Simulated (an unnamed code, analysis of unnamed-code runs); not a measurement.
# K4ZnP2 (R-3m), nudged elastic band: V_K hop (3.9 Å) (q = 0), part 3 of 4

Aim: the barrier of one jump in K4ZnP2 (R-3m) at charge 0: V_K hop (3.9 Å). The model is a cell of 28 host atoms with 1 K taken out; K is the atom that moves.

unnamed code; plane-wave PAW DFT, PBEsol; nudged elastic band between two relaxed defect structures.

So far: Set-up; Relaxation of the start point, charge 0; Relaxation of the end point, charge 0.

## Step 4: Nudged elastic band, charge 0

5 movable images are laid between the ends on a pair-potential path, which keeps atoms from colliding in the first guess. Each image feels the true force across the path and a spring force along it. The highest image is set to climb to the top of the path.

This step: plane-wave PAW DFT, PBEsol; nudged elastic band between two relaxed defect structures.

Input file q0_M1.neb/input.yaml:

```yaml
crystal:
  lattice:
    - [-5.5764425, 9.65868174, -2.0e-08]
    - [-11.152885, 0.0, 0.0]
    - [-2.78822125, 1.60978031, 8.63752999]
  atoms:
    - { symbol: K, position: [0.40779596, 0.40851068, 0.61684476] }
    - { symbol: K, position: [0.10487684, 0.10565633, 0.36655832] }
    - { symbol: K, position: [0.30975006, 0.31033102, 0.13553249] }
    - { symbol: K, position: [0.19462772, 0.1943981, 0.82444029] }
    - { symbol: Zn, position: [0.00066781, 0.00169427, -0.00172038] }
    - { symbol: P, position: [0.44703306, 0.44787747, 0.25747185] }
    - { symbol: P, position: [0.04301719, 0.04340659, 0.74263943] }
    - { symbol: K, position: [0.40603147, 0.88121437, 0.61286286] }
    - { symbol: K, position: [0.10604778, 0.59924462, 0.36831891] }
    - { symbol: K, position: [0.32636193, 0.78707907, 0.19245617] }
    - { symbol: K, position: [0.18679401, 0.69542149, 0.85929225] }
    - { symbol: Zn, position: [0.00509736, 0.49811481, -0.0100386] }
    - { symbol: P, position: [0.44970296, 0.97472332, 0.24235172] }
    - { symbol: P, position: [0.04339628, 0.54643051, 0.73682487] }
    - { symbol: K, position: [0.88103072, 0.40612406, 0.61292219] }
    - { symbol: K, position: [0.59917266, 0.10640547, 0.36810785] }
    - { symbol: K, position: [0.7859182, 0.32766138, 0.19338574] }
    - { symbol: K, position: [0.69496607, 0.18729143, 0.85924379] }
    - { symbol: Zn, position: [0.49811572, 0.00521864, -0.0102494] }
    - { symbol: P, position: [0.97452291, 0.45016378, 0.24259162] }
    - { symbol: P, position: [0.54619184, 0.0434615, 0.73659536] }
    - { symbol: K, position: [0.89740817, 0.89775146, 0.62454031] }
    - { symbol: K, position: [0.78587065, 0.78598918, 0.19603578] }
    - { symbol: K, position: [0.69231826, 0.6922577, 0.85046102] }
    - { symbol: Zn, position: [0.49714773, 0.49742594, 0.00588243] }
    - { symbol: P, position: [0.95529314, 0.9561311, 0.25210411] }
    - { symbol: P, position: [0.54267831, 0.54275549, 0.75392148] }
basis:
  ecutwfc: 420
  xc_grid: 2
hamiltonian:
  xc: pbesol
kpoints:
  mp_grid: { grid: [1, 1, 1], shift: [0.25, 0.25, 0.25] }
magnetization:
  spin_polarized: true
  initial_magnetization: 1
  spin_locking: { lock_magnetization: hard }
scf:
  occupations: { method: fixed }
  max_iter: 100
output:
  forces: true
neb:
  images: 5
  f_tol: 0.05
  climbing: true
  initial_path: idpp
  max_iterations: 45
  order_check: true
  final_atoms:
    - { symbol: K, position: [0.59058273, 0.59070273, 0.37497469] }
    - { symbol: K, position: [0.10171517, 0.10177637, 0.36793111] }
[... 3 atom lines left out ...]
    - { symbol: P, position: [0.45644908, 0.45663055, 0.23754797] }
[... 1 atom line left out ...]
    - { symbol: K, position: [0.4005179, 0.89289293, 0.62408158] }
    - { symbol: K, position: [0.11833682, 0.59311358, 0.37916189] }
    - { symbol: K, position: [0.30424139, 0.81244357, 0.1327352] }
    - { symbol: K, position: [0.21305412, 0.67246817, 0.79817282] }
[... 3 atom lines left out ...]
    - { symbol: K, position: [0.89238756, 0.40119281, 0.62404546] }
    - { symbol: K, position: [0.59277235, 0.11863819, 0.37907016] }
    - { symbol: K, position: [0.81226021, 0.30443603, 0.13267755] }
    - { symbol: K, position: [0.67194308, 0.21357178, 0.79803149] }
[... 6 atom lines left out ...]
    - { symbol: Zn, position: [0.50170792, 0.50206892, -0.01436288] }
[... 1 atom line left out ...]
    - { symbol: P, position: [0.55165528, 0.55220038, 0.73425543] }
```

Launch:

```
$ dft run input.yaml --threads 4 --pin off --max-ram 7536MiB --backend cpu --events-out ev --progress --plain --runs-dir out
```

Numbers of over 12 decimals in the logs are rounded to 6 here.

The program printed:

```text
[...]
Warning: neb: disabling space-group detection — the band's intermediate images generally break the endpoint symmetry, so the full k-mesh is solved, and no spatial operation symmetrises the density, except that a semilocal band can use its path's symmetry [...]
[...]
parallel-image band execution: 3 concurrent image workers
NEB image 0
Crystal: 27 atoms, lattice volume = 930.453 Å³
Basis set: ecut = 420 eV, 18241 PW (Γ), exchange–correlation on 150×150×128 points (8 copies of the dense FFT grid, shifted against one another)
Bands: 139, of which v1, the nominal top of the filled ones, is band 112 counted from 1 (111 counted from 0)
Symmetry: 1 space group operations
k-points: 1
[...]
Starting moments: Σ|m| = 1 μB on 27 of 27 sites
[...]
SCF iter   1: F=—  HF=-41796.982923 eV  |F-HF|=—  |Δ(HF+E_count)|=         —  Δρ=1.77e-2 (↑1.77e-2 ↓1.70e-2)  dr2=1.68e1  dr2_m=2.35e-2  M=1.000 μB ∫|m|=1.024 μB  β_m=0.30  ethr=3.10e-3  ⟨swp⟩=5.0  Hψ=854  notcnv=0  defer=48
[...]
SCF iter  19: F=-41793.056707 eV  HF=-41793.056707 eV  |F-HF|=2.25e-9  |Δ(HF+E_count)|=   5.91e-9  Δρ=4.32e-7 (↑3.31e-7 ↓4.32e-7)  dr2=7.57e-9  dr2_m=2.22e-10  M=1.000 μB ∫|m|=1.185 μB  ethr=2.19e-11  ⟨swp⟩=2.0  Hψ=557  notcnv=0
SCF 1 converged in 19 iterations: F = -41793.056707 eV  dr2 = 7.57e-9
[...]
NSCF: frozen V_eff on 1 k-points
NEB image 6
SCF iter   1: F=—  HF=-41797.001976 eV  |F-HF|=—  |Δ(HF+E_count)|=         —  Δρ=1.77e-2 (↑1.77e-2 ↓1.70e-2)  dr2=1.68e1  dr2_m=2.36e-2  M=1.000 μB ∫|m|=1.024 μB  β_m=0.30  ethr=3.10e-3  ⟨swp⟩=5.0  Hψ=986  notcnv=0  defer=48
[...]
SCF iter  19: F=-41793.057064 eV  HF=-41793.057064 eV  |F-HF|=3.94e-9  |Δ(HF+E_count)|=   2.94e-9  Δρ=3.61e-7 (↑1.71e-7 ↓3.61e-7)  dr2=6.54e-9  dr2_m=1.90e-10  M=1.000 μB ∫|m|=1.185 μB  ethr=7.06e-12  ⟨swp⟩=1.0  Hψ=561  notcnv=0
SCF 2 converged in 19 iterations: F = -41793.057064 eV  dr2 = 6.54e-9
[...]
NEB end point (image 0): max|allowed force component| = 1.526e-2 eV/Å (the criterion of neb.relax_end_points is 1.000e-2)
NEB end point (image 6): max|allowed force component| = 3.630e-3 eV/Å (the criterion of neb.relax_end_points is 1.000e-2)
NEB image 1
[...]
SCF iter   1: F=—  HF=-41796.997143 eV  |F-HF|=—  |Δ(HF+E_count)|=         —  Δρ=1.78e-2 (↑1.78e-2 ↓1.75e-2)  dr2=1.74e1  dr2_m=4.06e-2  M=1.000 μB ∫|m|=1.032 μB  β_m=0.30  ethr=3.10e-3  ⟨swp⟩=5.0  Hψ=990  notcnv=0  defer=46
[...]
SCF iter  19: F=-41792.929351 eV  HF=-41792.929351 eV  |F-HF|=3.42e-10  |Δ(HF+E_count)|=   1.24e-9  Δρ=1.85e-7 (↑1.47e-7 ↓1.85e-7)  dr2=1.54e-9  dr2_m=3.45e-11  M=1.000 μB ∫|m|=1.186 μB  ethr=8.51e-12  ⟨swp⟩=1.5  Hψ=621  notcnv=0
SCF 3 converged in 19 iterations: F = -41792.929351 eV  dr2 = 1.54e-9
NEB image 2
SCF iter   1: F=—  HF=-41796.885834 eV  |F-HF|=—  |Δ(HF+E_count)|=         —  Δρ=1.80e-2 (↑1.80e-2 ↓1.76e-2)  dr2=1.77e1  dr2_m=4.19e-2  M=1.000 μB ∫|m|=1.035 μB  β_m=0.30  ethr=3.10e-3  ⟨swp⟩=5.0  Hψ=992  notcnv=0  defer=46
[...]
SCF iter  20: F=-41792.693762 eV  HF=-41792.693762 eV  |F-HF|=2.20e-9  |Δ(HF+E_count)|=   4.70e-9  Δρ=2.80e-7 (↑1.49e-7 ↓2.80e-7)  dr2=4.07e-9  dr2_m=9.74e-11  M=1.000 μB ∫|m|=1.181 μB  ethr=5.44e-12  ⟨swp⟩=1.5  Hψ=620  notcnv=0
SCF 4 converged in 20 iterations: F = -41792.693762 eV  dr2 = 4.07e-9
NEB image 3
SCF iter   1: F=—  HF=-41796.818746 eV  |F-HF|=—  |Δ(HF+E_count)|=         —  Δρ=1.81e-2 (↑1.81e-2 ↓1.77e-2)  dr2=1.79e1  dr2_m=4.20e-2  M=1.000 μB ∫|m|=1.035 μB  β_m=0.30  ethr=3.10e-3  ⟨swp⟩=5.0  Hψ=992  notcnv=0  defer=46
[...]
SCF iter  20: F=-41792.573868 eV  HF=-41792.573868 eV  |F-HF|=2.32e-9  |Δ(HF+E_count)|=   1.27e-9  Δρ=2.56e-7 (↑1.05e-7 ↓2.56e-7)  dr2=3.04e-9  dr2_m=1.13e-10  M=1.000 μB ∫|m|=1.180 μB  ethr=5.80e-12  ⟨swp⟩=2.0  Hψ=611  notcnv=0
SCF 5 converged in 20 iterations: F = -41792.573868 eV  dr2 = 3.04e-9
NEB image 4
SCF iter   1: F=—  HF=-41796.886903 eV  |F-HF|=—  |Δ(HF+E_count)|=         —  Δρ=1.80e-2 (↑1.80e-2 ↓1.76e-2)  dr2=1.78e1  dr2_m=4.19e-2  M=1.000 μB ∫|m|=1.035 μB  β_m=0.30  ethr=3.10e-3  ⟨swp⟩=5.0  Hψ=990  notcnv=0  defer=46
[...]
SCF iter  19: F=-41792.682238 eV  HF=-41792.682238 eV  |F-HF|=2.62e-10  |Δ(HF+E_count)|=   3.98e-9  Δρ=3.31e-7 (↑2.00e-7 ↓3.31e-7)  dr2=4.46e-9  dr2_m=1.36e-10  M=1.000 μB ∫|m|=1.181 μB  ethr=7.14e-12  ⟨swp⟩=1.5  Hψ=613  notcnv=0
SCF 6 converged in 19 iterations: F = -41792.682238 eV  dr2 = 4.46e-9
NEB image 5
SCF iter   1: F=—  HF=-41797.006661 eV  |F-HF|=—  |Δ(HF+E_count)|=         —  Δρ=1.79e-2 (↑1.79e-2 ↓1.75e-2)  dr2=1.74e1  dr2_m=4.04e-2  M=1.000 μB ∫|m|=1.032 μB  β_m=0.30  ethr=3.10e-3  ⟨swp⟩=5.0  Hψ=990  notcnv=0  defer=46
[...]
SCF iter  19: F=-41792.924598 eV  HF=-41792.924598 eV  |F-HF|=1.34e-9  |Δ(HF+E_count)|=   1.47e-9  Δρ=2.16e-7 (↑1.56e-7 ↓2.16e-7)  dr2=2.21e-9  dr2_m=5.20e-11  M=1.000 μB ∫|m|=1.186 μB  ethr=8.30e-12  ⟨swp⟩=2.0  Hψ=633  notcnv=0
SCF 7 converged in 19 iterations: F = -41792.924598 eV  dr2 = 2.21e-9
NEB iter   1: max|band force component| = 8.494e-1 eV/Å  barrier→ = 0.4828 eV  barrier← = 0.4832 eV  Δτ_max = 0.0786 Å  (135 SCF iters)
  M     (μB):  +1.0000  +1.0000  +1.0000  +1.0000  +1.0000  +1.0000  +1.0000
  M_abs (μB):   1.1873   1.1883   1.1833   1.1821   1.1836   1.1882   1.1873
NEB image 1
[...]
Starting moments: Σ|m| = 1 μB on 27 of 27 sites; this step starts from the density that it was given
[...]
iter 1 solved again at ethr=9.27e-6 eV; its pass at ethr=3.10e-3 eV (dr2=2.07e-2 eV) is discarded
[...]
SCF iter  13: F=-41792.958500 eV  HF=-41792.958500 eV  |F-HF|=1.71e-9  |Δ(HF+E_count)|=   3.78e-9  Δρ=1.46e-7 (↑1.41e-7 ↓1.46e-7)  dr2=1.46e-9  dr2_m=6.67e-12  M=1.000 μB ∫|m|=1.186 μB  ethr=2.34e-11  ⟨swp⟩=2.0  Hψ=650  notcnv=0
SCF 8 converged in 13 iterations: F = -41792.958500 eV  dr2 = 1.46e-9
NEB image 2
[...]
SCF iter  15: F=-41792.764910 eV  HF=-41792.764910 eV  |F-HF|=7.06e-10  |Δ(HF+E_count)|=  5.02e-10  Δρ=1.97e-7 (↑9.76e-8 ↓1.97e-7)  dr2=1.57e-9  dr2_m=6.01e-11  M=1.000 μB ∫|m|=1.184 μB  ethr=3.70e-12  ⟨swp⟩=1.0  Hψ=557  notcnv=0
SCF 9 converged in 15 iterations: F = -41792.764910 eV  dr2 = 1.57e-9
NEB image 3
[...]
SCF 64 converged in 13 iterations: F = -41792.725668 eV  dr2 = 5.29e-10
NEB point 20 about image 3
SCF iter   1: F=—  HF=-41792.726165 eV  |F-HF|=—  |Δ(HF+E_count)|=         —  Δρ=3.03e-4 (↑2.49e-4 ↓3.03e-4)  dr2=4.39e-3  dr2_m=6.38e-5  M=1.000 μB ∫|m|=1.182 μB  β_m=0.30  ethr=6.47e-5  ⟨swp⟩=5.5  Hψ=508  notcnv=0  defer=51
[...]
SCF iter  13: F=-41792.725772 eV  HF=-41792.725772 eV  |F-HF|=6.26e-10  |Δ(HF+E_count)|=   2.49e-9  Δρ=1.47e-7 (↑1.29e-7 ↓1.47e-7)  dr2=1.02e-9  dr2_m=1.93e-11  M=1.000 μB ∫|m|=1.181 μB  ethr=1.00e-12  ⟨swp⟩=3.0  Hψ=827  notcnv=0
SCF 65 converged in 13 iterations: F = -41792.725772 eV  dr2 = 1.02e-9
NEB point between images 0 and 1
[...]
SCF iter  12: F=-41793.035689 eV  HF=-41793.035689 eV  |F-HF|=2.35e-9  |Δ(HF+E_count)|=   7.35e-8  Δρ=4.61e-7 (↑4.15e-7 ↓4.61e-7)  dr2=1.11e-8  dr2_m=9.27e-11  M=1.000 μB ∫|m|=1.184 μB  ethr=3.38e-11  ⟨swp⟩=2.0  Hψ=662  notcnv=0
SCF 66 converged in 12 iterations: F = -41793.035689 eV  dr2 = 1.11e-8
NEB point between images 1 and 2
[...]
SCF iter  14: F=-41792.902747 eV  HF=-41792.902747 eV  |F-HF|=1.06e-9  |Δ(HF+E_count)|=   4.16e-9  Δρ=2.75e-7 (↑1.08e-7 ↓2.75e-7)  dr2=3.10e-9  dr2_m=1.37e-10  M=1.000 μB ∫|m|=1.185 μB  ethr=7.41e-12  ⟨swp⟩=1.0  Hψ=621  notcnv=0
SCF 67 converged in 14 iterations: F = -41792.902747 eV  dr2 = 3.10e-9
NEB point between images 2 and 3
[...]
SCF iter  15: F=-41792.752238 eV  HF=-41792.752238 eV  |F-HF|=3.27e-10  |Δ(HF+E_count)|=   8.56e-9  Δρ=2.77e-7 (↑2.04e-7 ↓2.77e-7)  dr2=4.47e-9  dr2_m=1.28e-10  M=1.000 μB ∫|m|=1.182 μB  ethr=4.11e-11  ⟨swp⟩=2.0  Hψ=680  notcnv=0
SCF 68 converged in 15 iterations: F = -41792.752238 eV  dr2 = 4.47e-9
NEB point between images 3 and 4
[...]
SCF iter  17: F=-41792.751971 eV  HF=-41792.751971 eV  |F-HF|=2.62e-10  |Δ(HF+E_count)|=  7.86e-10  Δρ=8.93e-8 (↑7.26e-8 ↓8.93e-8)  dr2=3.06e-10  dr2_m=1.13e-11  M=1.000 μB ∫|m|=1.182 μB  ethr=2.40e-12  ⟨swp⟩=1.5  Hψ=554  notcnv=0
SCF 69 converged in 17 iterations: F = -41792.751971 eV  dr2 = 3.06e-10
NEB point between images 4 and 5
[...]
SCF iter  15: F=-41792.902119 eV  HF=-41792.902119 eV  |F-HF|=5.28e-9  |Δ(HF+E_count)|=   2.34e-9  Δρ=3.79e-7 (↑2.27e-7 ↓3.79e-7)  dr2=6.25e-9  dr2_m=1.66e-10  M=1.000 μB ∫|m|=1.185 μB  ethr=1.64e-11  ⟨swp⟩=2.0  Hψ=665  notcnv=0
SCF 70 converged in 15 iterations: F = -41792.902119 eV  dr2 = 6.25e-9
NEB point between images 5 and 6
[...]
SCF iter  12: F=-41793.035459 eV  HF=-41793.035459 eV  |F-HF|=1.59e-9  |Δ(HF+E_count)|=   6.54e-8  Δρ=4.85e-7 (↑4.05e-7 ↓4.85e-7)  dr2=1.13e-8  dr2_m=1.27e-10  M=1.000 μB ∫|m|=1.184 μB  ethr=2.95e-11  ⟨swp⟩=2.0  Hψ=707  notcnv=0
SCF 71 converged in 12 iterations: F = -41793.035459 eV  dr2 = 1.13e-8
NEB iter  11: max|band force component| = 1.429e-2 eV/Å  barrier→ = 0.3308 eV  barrier← = 0.3311 eV  CI = image 3  Δτ_max = 0.0000 Å  (393 SCF iters)
  M     (μB):  +1.0000  +1.0000  +1.0000  +1.0000  +1.0000  +1.0000  +1.0000
  M_abs (μB):   1.1873   1.1851   1.1879   1.1835   1.1878   1.1851   1.1873
electronic states of the nudged elastic band's images, tested at iteration 11, where its forces meet neb.f_tol (images are counted from 0 at the initial end point): SCFs from a neighbouring image's density for 0, 3, 6. [...]
SCF converged after 10 iterations
[...]
Magnetization: 1.0000 μB (112.0000 up, 111.0000 down)
Absolute magnetization: 1.1835 μB (∫|ρ↑−ρ↓|, with the PAW one-centre terms)
[...]
Per-site moments (μB) at R_I (Å): [(0.000570552, 1.235675), (0.00461041, 1.335207), (0.00354325, 1.304081), [... 24 left out ...]
Free energy (F): -41792.725950 eV
[...]
Internal energy: -41792.725950 eV  (E = F + TS)
E sigma→0 (E₀):  -41792.725950 eV
Fermi energy:    3.329028 (↑ 3.272790, ↓ 3.329028) eV
[...]
--- Forces (eV/Å), atoms counted from 1 ---
  atom   1  K     -0.00163719    -0.00135804    -0.00012440
  atom   2  K      0.00117689     0.00203077    -0.00035594
  [... 3 atoms left out ...]
  atom   6  P     -0.00086886     0.00004885     0.00025084
  [... 1 atom left out ...]
  atom   8  K      0.00204221     0.00056279    -0.00015454
  [... 1 atom left out ...]
  atom  10  K      0.00010665    -0.00090250     0.00111661
  atom  11  K     -0.00060601    -0.00088737    -0.00054881
  [... 3 atoms left out ...]
  atom  15  K     -0.00246421    -0.00010623     0.00212114
  atom  16  K      0.00201450    -0.00028816    -0.00176029
  atom  17  K      0.00202191     0.00006010    -0.00249898
  atom  18  K     -0.00056960     0.00223507     0.00304877
  [... 8 atoms left out ...]
  atom  27  P      0.00183317    -0.00187725     0.00066697
  max |Σ_I F_I| component: 3.48e-6 eV/Å
--- Band table (eV) ---
[...]
this run last wrote the band of iteration 11 to <dir>; this run last wrote the band within `neb.f_tol` of iteration 8 to <dir>
--- NEB band (7 images, 11 band iterations, 961 SCF iterations, 65 more in tests of the images' electronic states and relaxations of end points) ---
  forward barrier  = 0.330757 eV
  backward barrier = 0.331114 eV
  climbing image's point = a first-order saddle point (lowest curvatures found: -0.41 and 0.09 eV/Å²)
  energies are F+E_penalty+E_count in eV, relative to image 0
  image     s (Å)  Δ vs image 0  max|band force component| (eV/Å)     M (μB)  M_abs (μB)
      0    0.0000      0.000000                                 —    +1.0000      1.1873
      1    0.7308      0.074272                          9.672e-3    +1.0000      1.1851
      2    1.4614      0.236824                          1.115e-2    +1.0000      1.1879
  *   3    2.1919      0.330757                          4.491e-3    +1.0000      1.1835
      4    2.9216      0.237366                          1.127e-2    +1.0000      1.1878
      5    3.6515      0.074852                          1.429e-2    +1.0000      1.1851
      6    4.3816     -0.000357                                 —    +1.0000      1.1873
  saddle-point geometry (image 3):
  cell:  # Å, volume = 930.4534 Å³
    - [-5.5764425, 9.65868174, -2.0e-8]
    - [-11.152885, 0.0, 0.0]
    - [-2.78822125, 1.60978031, 8.63752999]
  atoms:
    - { symbol: K, position: [0.447580, 0.551680, 0.496097] }
    - { symbol: K, position: [0.101977, 0.096689, 0.367778] }
    - { symbol: K, position: [0.310644, 0.295993, 0.131190] }
    - { symbol: K, position: [0.216196, 0.214084, 0.789014] }
    - { symbol: Zn, position: [-0.004313, 0.003672, -0.003957] }
    - { symbol: P, position: [0.442303, 0.438715, 0.242918] }
    - { symbol: P, position: [0.049121, 0.047395, 0.741671] }
    - { symbol: K, position: [0.406632, 0.890643, 0.624972] }
    - { symbol: K, position: [0.108859, 0.592592, 0.367103] }
    - { symbol: K, position: [0.310670, 0.806983, 0.130280] }
    - { symbol: K, position: [0.192424, 0.688668, 0.861803] }
    - { symbol: Zn, position: [0.007676, 0.497061, -0.010920] }
    - { symbol: P, position: [0.445212, 0.952506, 0.256014] }
    - { symbol: P, position: [0.046642, 0.554336, 0.736059] }
    - { symbol: K, position: [0.891958, 0.404707, 0.613818] }
    - { symbol: K, position: [0.594538, 0.107511, 0.378217] }
    - { symbol: K, position: [0.796642, 0.313226, 0.161960] }
    - { symbol: K, position: [0.686086, 0.202792, 0.830077] }
    - { symbol: Zn, position: [0.502428, -0.008555, 0.002987] }
    - { symbol: P, position: [0.969930, 0.443039, 0.241487] }
    - { symbol: P, position: [0.556497, 0.029237, 0.750585] }
    - { symbol: K, position: [0.902751, 0.897477, 0.624175] }
    - { symbol: K, position: [0.785319, 0.783199, 0.203058] }
    - { symbol: K, position: [0.703420, 0.688768, 0.860655] }
    - { symbol: Zn, position: [0.502550, 0.497040, -0.004010] }
    - { symbol: P, position: [0.951955, 0.950213, 0.250415] }
    - { symbol: P, position: [0.560736, 0.557142, 0.749002] }
```

Run time: 19 min. Hardware: 4 threads of Arm Neoverse V2, shared host; peak memory 4.4 GiB; 59 min of CPU time.

Images along the path:

```csv
image,path (Å),energy (eV),"K1: x, y, z (Å)"
0,0.000,0.0000,"-8.550, 4.932, 5.328"
1,0.731,0.0743,"-8.985, 4.943, 5.071"
2,1.461,0.2368,"-9.526, 4.942, 4.715"
3,2.192,0.3308,"-10.032, 5.122, 4.285"
4,2.922,0.2374,"-10.442, 5.470, 3.857"
5,3.652,0.0749,"-10.711, 5.936, 3.498"
6,4.382,-0.0004,"-10.927, 6.308, 3.239"
```

Numbers from this step:

| Property | Result |
| --- | --- |
| free energy | -41792.7259 eV |
| total moment | 1 μB |
| integral of the absolute spin density | 1.183 μB |
| spin contamination | 0.003104 |
| barrier forward | 0.3308 eV |
| barrier backward | 0.3311 eV |
| end less start | -3.57e-4 eV |
| hop length | 3.451 Å |

Track of the atom that was set to move:

```csv
image,x (Å),y (Å),z (Å),nearest neighbour,distance (Å)
0,-8.55,4.932,5.328,P,3.129
1,-8.985,4.943,5.071,P,3.068
2,-9.526,4.942,4.715,P,3.003
3,-10.03,5.122,4.285,P,2.996
4,-10.44,5.47,3.857,P,3.003
5,-10.71,5.936,3.498,P,3.069
6,-10.93,6.308,3.239,P,3.13
```

The band met its tolerance of 0.05 eV/Å after 11 iterations, with image 3 on top (the start counts as 0). K1, which moves farthest between the ends, has 4 P at 3.13 to 3.49 Å nearest at the start and 2 P at 3.00 Å at the top.

(Continued in part 4 of 4.)

[Logs are printed without paths, hosts, clocks, repeated set-up lines and the standing remarks that a program may print on its own settings, such as how far it seeks lower states.]

[Hosts, paths, dates, database ids (printed as entryN), source tags and the programs' standing remarks are cut or masked in the printed files.]
